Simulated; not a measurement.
## SiO2 (P3_121):Li_Si, thermodynamic levels from a 72-atom cell

Charge states of Li_Si in SiO2 (P3_121), set against the band edges. Model: a cell of 72 host atoms with 1 Si taken out and 1 Li put in.

Main program and level: unnamed code; place-levels on r2SCAN runs: charge-transition levels and formation energies with image-charge correction and potential alignment at the atomic sites; PAW set soft_1.

## (1) Set-up

The cell holds 72 atoms: 23 Si, 48 O and 1 Li. Its edges and angles: a = 9.842 Å, b = 9.842 Å, c = 10.833 Å, α = 90.0°, β = 90.0°, γ = 120.0°. It derives from SiO2 (space group P3_121). Nearest the centre at fractional (0.266, 0.266, 0.500): Li10 at 0.00 Å, O9 at 1.61 Å, O14 at 1.61 Å, O16 at 1.62 Å, O4 at 1.62 Å, Si30 at 3.06 Å, Si38 at 3.06 Å, Si12 at 3.06 Å.

The host's dielectric constants go in as inputs: (2.49, 2.49, 2.52) for the electrons alone, (4.64, 4.64, 4.86) with the ions, computed on the host (DFPT, PBEsol, on the r2SCAN cell), and a cell off the functional's own equilibrium shifts the ionic part.

The cell's shortest repeat is 9.8 Å.

## (2) The runs of each charge state

Levels follow from differences of total energies between charge states, each relaxed by itself.

Each atom starts 0.05 Å or so off its site in a random direction: a symmetric start keeps its symmetry, and would miss off-centre moves and Jahn–Teller distortions. Forces are taken at one point at (¼, ¼, ¼). The cell holds 2 electrons more than the neutral one, with a uniform background that keeps it neutral on the whole. The electron count is odd, so at least one spin is unpaired; this run locks the moment at 1 μB.

The sampling was tested on the host first: at the k-points planned (1x1x1 shifted 0.25 0.25 0.25) its energy lies 0.000 eV an atom from the dense-mesh value, under the bound of 0.02 eV set for this test; that bounds the host's error, not the defect's.

One of the inputs; charge, spin and start change from state to state.

qm2_M1.relax/input.yaml

```yaml
crystal:
  lattice:
    - [9.84220413, 0.0, 0.0]
    - [-4.92110207, 8.52359881, 0.0]
    - [0.0, 0.0, 10.83306953]
  atoms:
    - { symbol: Si, position: [0.26551436, 0.26551436, 0.0] }
    - { symbol: Si, position: [0.0, 0.23448564, 0.33333333] }
[... 1 atom line left out ...]
    - { symbol: O, position: [0.13451903, 0.2066065, 0.39229212] }
[... 1 atom line left out ...]
    - { symbol: O, position: [0.07208747, 0.36548097, 0.22562545] }
[... 1 atom line left out ...]
    - { symbol: O, position: [0.36548097, 0.07208747, 0.27437455] }
    - { symbol: O, position: [0.42791253, 0.2933935, 0.44104122] }
    - { symbol: Li, position: [0.26551436, 0.26551436, 0.5] }
[... 1 atom line left out ...]
    - { symbol: Si, position: [0.23448564, 0.0, 0.66666667] }
[... 1 atom line left out ...]
    - { symbol: O, position: [0.2933935, 0.42791253, 0.55895878] }
    - { symbol: O, position: [0.07208747, 0.36548097, 0.72562545] }
    - { symbol: O, position: [0.2066065, 0.13451903, 0.60770788] }
    - { symbol: O, position: [0.36548097, 0.07208747, 0.77437455] }
[... 8 atom lines left out ...]
    - { symbol: O, position: [0.36548097, 0.57208747, 0.27437455] }
[... 3 atom lines left out ...]
    - { symbol: Si, position: [0.23448564, 0.5, 0.66666667] }
[... 1 atom line left out ...]
    - { symbol: O, position: [0.2933935, 0.92791253, 0.55895878] }
[... 1 atom line left out ...]
    - { symbol: O, position: [0.2066065, 0.63451903, 0.60770788] }
    - { symbol: O, position: [0.36548097, 0.57208747, 0.77437455] }
[... 2 atom lines left out ...]
    - { symbol: Si, position: [0.5, 0.23448564, 0.33333333] }
[... 3 atom lines left out ...]
    - { symbol: O, position: [0.57208747, 0.36548097, 0.22562545] }
[... 2 atom lines left out ...]
    - { symbol: O, position: [0.92791253, 0.2933935, 0.44104122] }
[... 5 atom lines left out ...]
    - { symbol: O, position: [0.57208747, 0.36548097, 0.72562545] }
[... 20 atom lines left out ...]
    - { symbol: O, position: [0.92791253, 0.7933935, 0.94104122] }
  host:
    repeats: [2, 2, 2]
    atoms:
      - { symbol: Si, position: [0.53102872, 0.53102872, 0.0] }
      - { symbol: Si, position: [0.0, 0.46897128, 0.66666667] }
      # ... 7 more atoms of the perfect host
total_charge: -2
basis:
  ecutwfc: 500
  xc_grid: 2
hamiltonian:
  xc: r2scan
  pseudopotentials: { kind: paw, paw: { folder: soft_1 } }
kpoints:
  mp_grid: { grid: [1, 1, 1], shift: [0.25, 0.25, 0.25] }
magnetization:
  spin_polarized: true
  initial_magnetization: 1
  spin_locking: { lock_magnetization: hard }
scf:
  occupations: { method: fixed }
  max_iter: 100
output:
  forces: true
  charged_corrections:
    epsilon: [2.49, 2.49, 2.52]
    static_epsilon: [4.64, 4.64, 4.86]
    defect_position: [0.265514, 0.265514, 0.5]
relax:
  f_tol: 0.02
  max_steps: 80
  random_displacement: { amplitude: 0.05, seed: 3976 }
checkpoint:
  write: "../qm2_M1.relax.run"
  compress: false
  write_wavefunctions: true
  write_every: 100000
```

Command:

```bash
$ dft run input.yaml --threads 4 --pin off --max-ram 15073MiB --backend cpu --events-out ev --progress --plain --runs-dir out
```

Defect states can disperse in a cell of this size, so the energy is taken again at a 2×2×2 shifted mesh, on the relaxed structure.

The run of this state that the levels use, under r2SCAN:

qm2_M1.point/input.yaml

```yaml
crystal:
  checkpoint: "../qm2_M1.relax.run"
  host: checkpoint
total_charge: -2
basis:
  ecutwfc: 500
  xc_grid: 2
hamiltonian:
  xc: r2scan
  pseudopotentials: { kind: paw, paw: { folder: soft_1 } }
kpoints:
  mp_grid: { grid: [2, 2, 2], shift: [0.5, 0.5, 0.5] }
magnetization:
  spin_polarized: true
  initial_magnetization: 1
  spin_locking: { lock_magnetization: hard }
scf:
  occupations: { method: fermi_dirac, width: 0.01 }
  max_iter: 100
output:
  forces: true
  eigenvalues: true
  charged_corrections:
    epsilon: [2.49, 2.49, 2.52]
    static_epsilon: [4.64, 4.64, 4.86]
    defect_position: [0.265514, 0.265514, 0.5]
  eigenstates: { localisation: true }
  populations: true
  efg: {}
checkpoint:
  read: "../qm2_M1.relax.run"
  write: "../qm2_M1.point.run"
  compress: false
  write_wavefunctions: false
  write_every: 100000
```

Relaxations under r2SCAN at one point at (¼, ¼, ¼); times on 4 threads of Arm Neoverse V1, shared host:

```
charge  moment (μB)  occupations    outcome  steps  largest displacement against the far atoms (Å)     time
    −2            1        fixed  converged      8                                            0.43  8.7 min
    −1            0        fixed  converged      8                                            0.38    5 min
    −1            2        fixed  converged      9                                            0.37  8.7 min
     0            1        fixed  converged     11                                            0.43   11 min
     0            3        fixed  converged     17                                            0.41   16 min
    +1            0        fixed  converged     11                                            0.35  7.1 min
    +1            2        fixed  converged      9                                            0.39   12 min
```

Single points under r2SCAN at a 2×2×2 shifted mesh; times on 4 threads of Arm Neoverse V1, shared host:

```
charge  moment (μB)  occupations    outcome     time
    −2            1  fermi-dirac  converged  5.1 min
    −1            0  fermi-dirac  converged  2.7 min
    −1            2  fermi-dirac  converged    6 min
     0            1  fermi-dirac  converged  4.8 min
     0            3  fermi-dirac  converged  5.2 min
    +1            0  fermi-dirac  converged  2.8 min
    +1            2  fermi-dirac  converged  4.8 min
```

Distances (Å) from Li10 to the nearest atoms after relaxation with r2SCAN:

```csv
charge,moment (μB),1.,2.,3.,4.,5.,6.
−2,1,O 1.84,O 1.84,O 1.86,O 1.86,Si 3.05,Si 3.05
−1,0,O 1.82,O 1.82,O 1.83,O 1.83,Si 3.08,Si 3.09
−1,2,O 1.79,O 1.79,O 1.80,O 1.80,Si 3.08,Si 3.09
0,1,O 1.81,O 1.81,O 1.86,O 1.87,Si 3.12,Si 3.13
0,3,O 1.81,O 1.81,O 1.86,O 1.86,Si 3.12,Si 3.13
+1,0,O 1.78,O 1.79,O 1.83,O 1.84,Si 3.15,Si 3.15
+1,2,O 1.85,O 1.86,O 1.89,O 1.89,Si 3.21,Si 3.22
```

## (3) place-levels, r2SCAN

A charged cell interacts with its images and the background, and its potential has another zero than the host's. place-levels removes the first by a point-charge model, screened by the static dielectric constant since the ions have relaxed around the charge, and the second by comparing potentials at atoms far from the defect.

The host is a run of the defect-free crystal in the same cutoffs, grids and k-points, so that basis and sampling errors cancel in part in the differences. The host is run in a cell of 9 atoms on a matching mesh. Its band edges are searched through the zone by a band path, so the gap is smaller than, or equal to, that on the mesh. Chemical potentials are energies per atom of Si (diamond) and Li (bcc), run with the same functional and cutoff.

levels.point.yaml

```yaml
host:
  run: host.point.run
states: [qm2_M1.point.run, qm1.point.run, qm1_M2.point.run, q0_M1.point.run, q0_M3.point.run, qp1.point.run, qp1_M2.point.run]
geometry_from:
  qm2_M1.point.run: qm2_M1.relax.run
  qm1.point.run: qm1.relax.run
  qm1_M2.point.run: qm1_M2.relax.run
  q0_M1.point.run: q0_M1.relax.run
  q0_M3.point.run: q0_M3.relax.run
  qp1.point.run: qp1.relax.run
  qp1_M2.point.run: qp1_M2.relax.run
  host.point.run: host.relax.run
chemical_potentials:
  Si:
    energy: -639.06578
    dataset: <sha256 of the dataset>
  Li:
    energy: -205.132397
    dataset: <sha256 of the dataset>
epsilon: [2.49, 2.49, 2.52]
static_epsilon: [4.64, 4.64, 4.86]
vertical:
  - { from: qm1.point.run, to: qm1.point_neutral.run }
  - { from: qm1_M2.point.run, to: qm1_M2.point_neutral.run }
  - { from: qp1.point.run, to: qp1.point_neutral.run }
  - { from: qp1_M2.point.run, to: qp1_M2.point_neutral.run }
```

Command:

```bash
$ dft place-levels levels.point.yaml -- --threads 4 --pin off --max-ram 15073MiB
```

Numbers of over 12 decimals in the logs are rounded to 6 here.

Output:

```text
[... repeated set-up lines and file paths are left out, and long positions are rounded to six places ...]
(+1/0) 0.575 eV above the valence edge, 6.026 eV under the conduction edge
(0/-1) 1.815 eV above the valence edge, 4.787 eV under the conduction edge
(-1/-2) 2.705 eV above the valence edge, 3.896 eV under the conduction edge
formation energy of charge +1: +10.565 eV with the Fermi level at the valence edge
formation energy of charge 0: +11.141 eV with the Fermi level at the valence edge
formation energy of charge -1: +12.955 eV with the Fermi level at the valence edge
formation energy of charge -2: +15.661 eV with the Fermi level at the valence edge
vertical -1 to 0: no energy, since no alignment is typed
  the change from vertical[0].from (qm1.point.run) to vertical[0].to (qm1.point_neutral.run): by its potential at epsilon [2.49, 2.49, 2.52] it stands at 0.362 0.359 0.501, with an rms radius of about 2.0 Å (1.0 1.0 1.4 Å across the planes of the cell's [...]
vertical -1 to 0: no energy, since no alignment is typed
  the change from vertical[1].from (qm1_M2.point.run) to vertical[1].to (qm1_M2.point_neutral.run): by its potential at epsilon [2.49, 2.49, 2.52] it stands at 0.316 0.317 0.515, with an rms radius of about 2.3 Å (1.1 1.2 1.6 Å across the planes of the cell's [...]
vertical +1 to 0: no energy, since no alignment is typed
  the change from vertical[2].from (qp1.point.run) to vertical[2].to (qp1.point_neutral.run): by its potential at epsilon [2.49, 2.49, 2.52] it stands at 0.092 0.122 0.105, with an rms radius of about 4.4 Å (2.2 1.7 3.4 Å across the planes of the cell's [...]
vertical +1 to 0: no energy, since no alignment is typed
  the change from vertical[3].from (qp1_M2.point.run) to vertical[3].to (qp1_M2.point_neutral.run): by its potential at epsilon [2.49, 2.49, 2.52] it stands at 0.196 0.210 0.524, with an rms radius of about 2.2 Å (0.7 1.2 1.7 Å across the planes of the cell's [...]
  edges by r2scan, gap 6.602 eV; the host is sampled to repeats of 19.68 Å
  the defect's cells are sampled to repeats of 19.68 Å, like sampling
  charge +1: -42279.9144 eV with its correction of +0.183 eV, at epsilon [4.64, 4.64, 4.86], aligned at sites: -0.2653 eV, mean over 31 atomic sites at or beyond 4.92 Å from the defect at [0.2655, 0.2655, 0.5000], with -0.006235 for the charge's moments and [...]
  charge 0: +0.000 eV for its dipole among its images, +0.025 omitted
  charge -1: -42273.5038 eV with its correction of +0.588 eV, at epsilon [4.64, 4.64, 4.86], aligned at sites: -0.1403 eV, mean over 31 atomic sites at or beyond 4.92 Å from the defect at [0.2655, 0.2655, 0.5000], with +0.005932 for the charge's moments and [...]
  charge -2: -42268.7884 eV with its correction of +1.932 eV, at epsilon [4.64, 4.64, 4.86], aligned at sites: -0.0699 eV, mean over 31 atomic sites at or beyond 4.92 Å from the defect at [0.2655, 0.2655, 0.5000], with +0.009042 for the charge's moments and [...]
  charge +1: states[5] (qp1.point.run) stands 2.133 eV higher, with a moment of 0.00 μB against 2.00
  states[5] (qp1.point.run): levels filled in part (TS 0.013 eV): its energy is of no whole electron's
  charge 0: states[3] (q0_M1.point.run) stands 0.019 eV higher, with a moment of 1.00 μB against 3.00
  charge -1: states[1] (qm1.point.run) stands 0.665 eV higher, with a moment of 0.00 μB against 2.00
  states[1] (qm1.point.run): levels filled in part (TS 0.011 eV): its energy is of no whole electron's
  of states[6] (qp1_M2.point.run): its displacements don't fall off away from the defect: farther atoms stand 0.069 Å off the host's places. [...]
  of states[4] (q0_M3.point.run): its displacements don't fall off away from the defect: farther atoms stand 0.049 Å off the host's places. [...]
  of states[2] (qm1_M2.point.run): its displacements don't fall off away from the defect: farther atoms stand 0.052 Å off the host's places. [...]
  of states[0] (qm2_M1.point.run): how wide its charge is, is not read beside other atoms or cores, and a band state would take no correction. [...]
  of states[5] (qp1.point.run): it parts from the run at its places by a charge that spreads by about 3.4 Å along one vector (1.9 Å or more is wide), by its potential at epsilon [2.49, 2.49, 2.52], taken for that of held ions (one typed too small widens it), [...]
  of states[3] (q0_M1.point.run): its displacements don't fall off away from the defect: farther atoms stand 0.05 Å off the host's places. [...]
  of states[1] (qm1.point.run): its alignment with the host at atomic sites is doubtful: the mean over the far sites moves by -0.0617 eV from their farther parts to their nearer, more than 0.05 eV. [...]
  vertical[0].from (qm1.point.run): levels filled in part (TS 0.011 eV): its energy is of no whole electron's
  of vertical[0].from (qm1.point.run): its displacements don't fall off away from the defect: farther atoms stand 0.05 Å off the host's places. [...]
  of vertical[0].to (qm1.point_neutral.run): its displacements don't fall off away from the defect: farther atoms stand 0.05 Å off the host's places. [...]
  of vertical[1].from (qm1_M2.point.run): its displacements don't fall off away from the defect: farther atoms stand 0.052 Å off the host's places. [...]
  of vertical[1].to (qm1_M2.point_neutral.run): its displacements don't fall off away from the defect: farther atoms stand 0.052 Å off the host's places. [...]
  vertical[2].from (qp1.point.run): levels filled in part (TS 0.013 eV): its energy is of no whole electron's
  of vertical[2].from (qp1.point.run): its displacements don't fall off away from the defect: farther atoms stand 0.042 Å off the host's places. [...]
  of vertical[2].to (qp1.point_neutral.run): its displacements don't fall off away from the defect: farther atoms stand 0.042 Å off the host's places. [...]
  of vertical[3].from (qp1_M2.point.run): its displacements don't fall off away from the defect: farther atoms stand 0.069 Å off the host's places. [...]
  of vertical[3].to (qp1_M2.point_neutral.run): its displacements don't fall off away from the defect: farther atoms stand 0.069 Å off the host's places. [...]
```

It took 0.81 s on 4 threads of Arm Neoverse V1, shared host.

(Continued in part 2 of 2.)

[Logs are printed without paths, hosts, clocks, repeated set-up lines and the standing remarks that a program may print on its own settings, such as how far it seeks lower states.]

[Hosts, paths, dates, database ids (printed as entryN), source tags and the programs' standing remarks are cut or masked in the printed files.]

[Where a table of states has a column of steps, it counts the stored structures, which are thinned; the runs took as many ionic steps or more.]

[A defect's name tells the site on which it was built; relaxed atoms can leave that site.]

[For some hosts the program warned that the k-mesh of the response run may be too coarse for force constants and the static dielectric constant; such warnings are not shown here.]
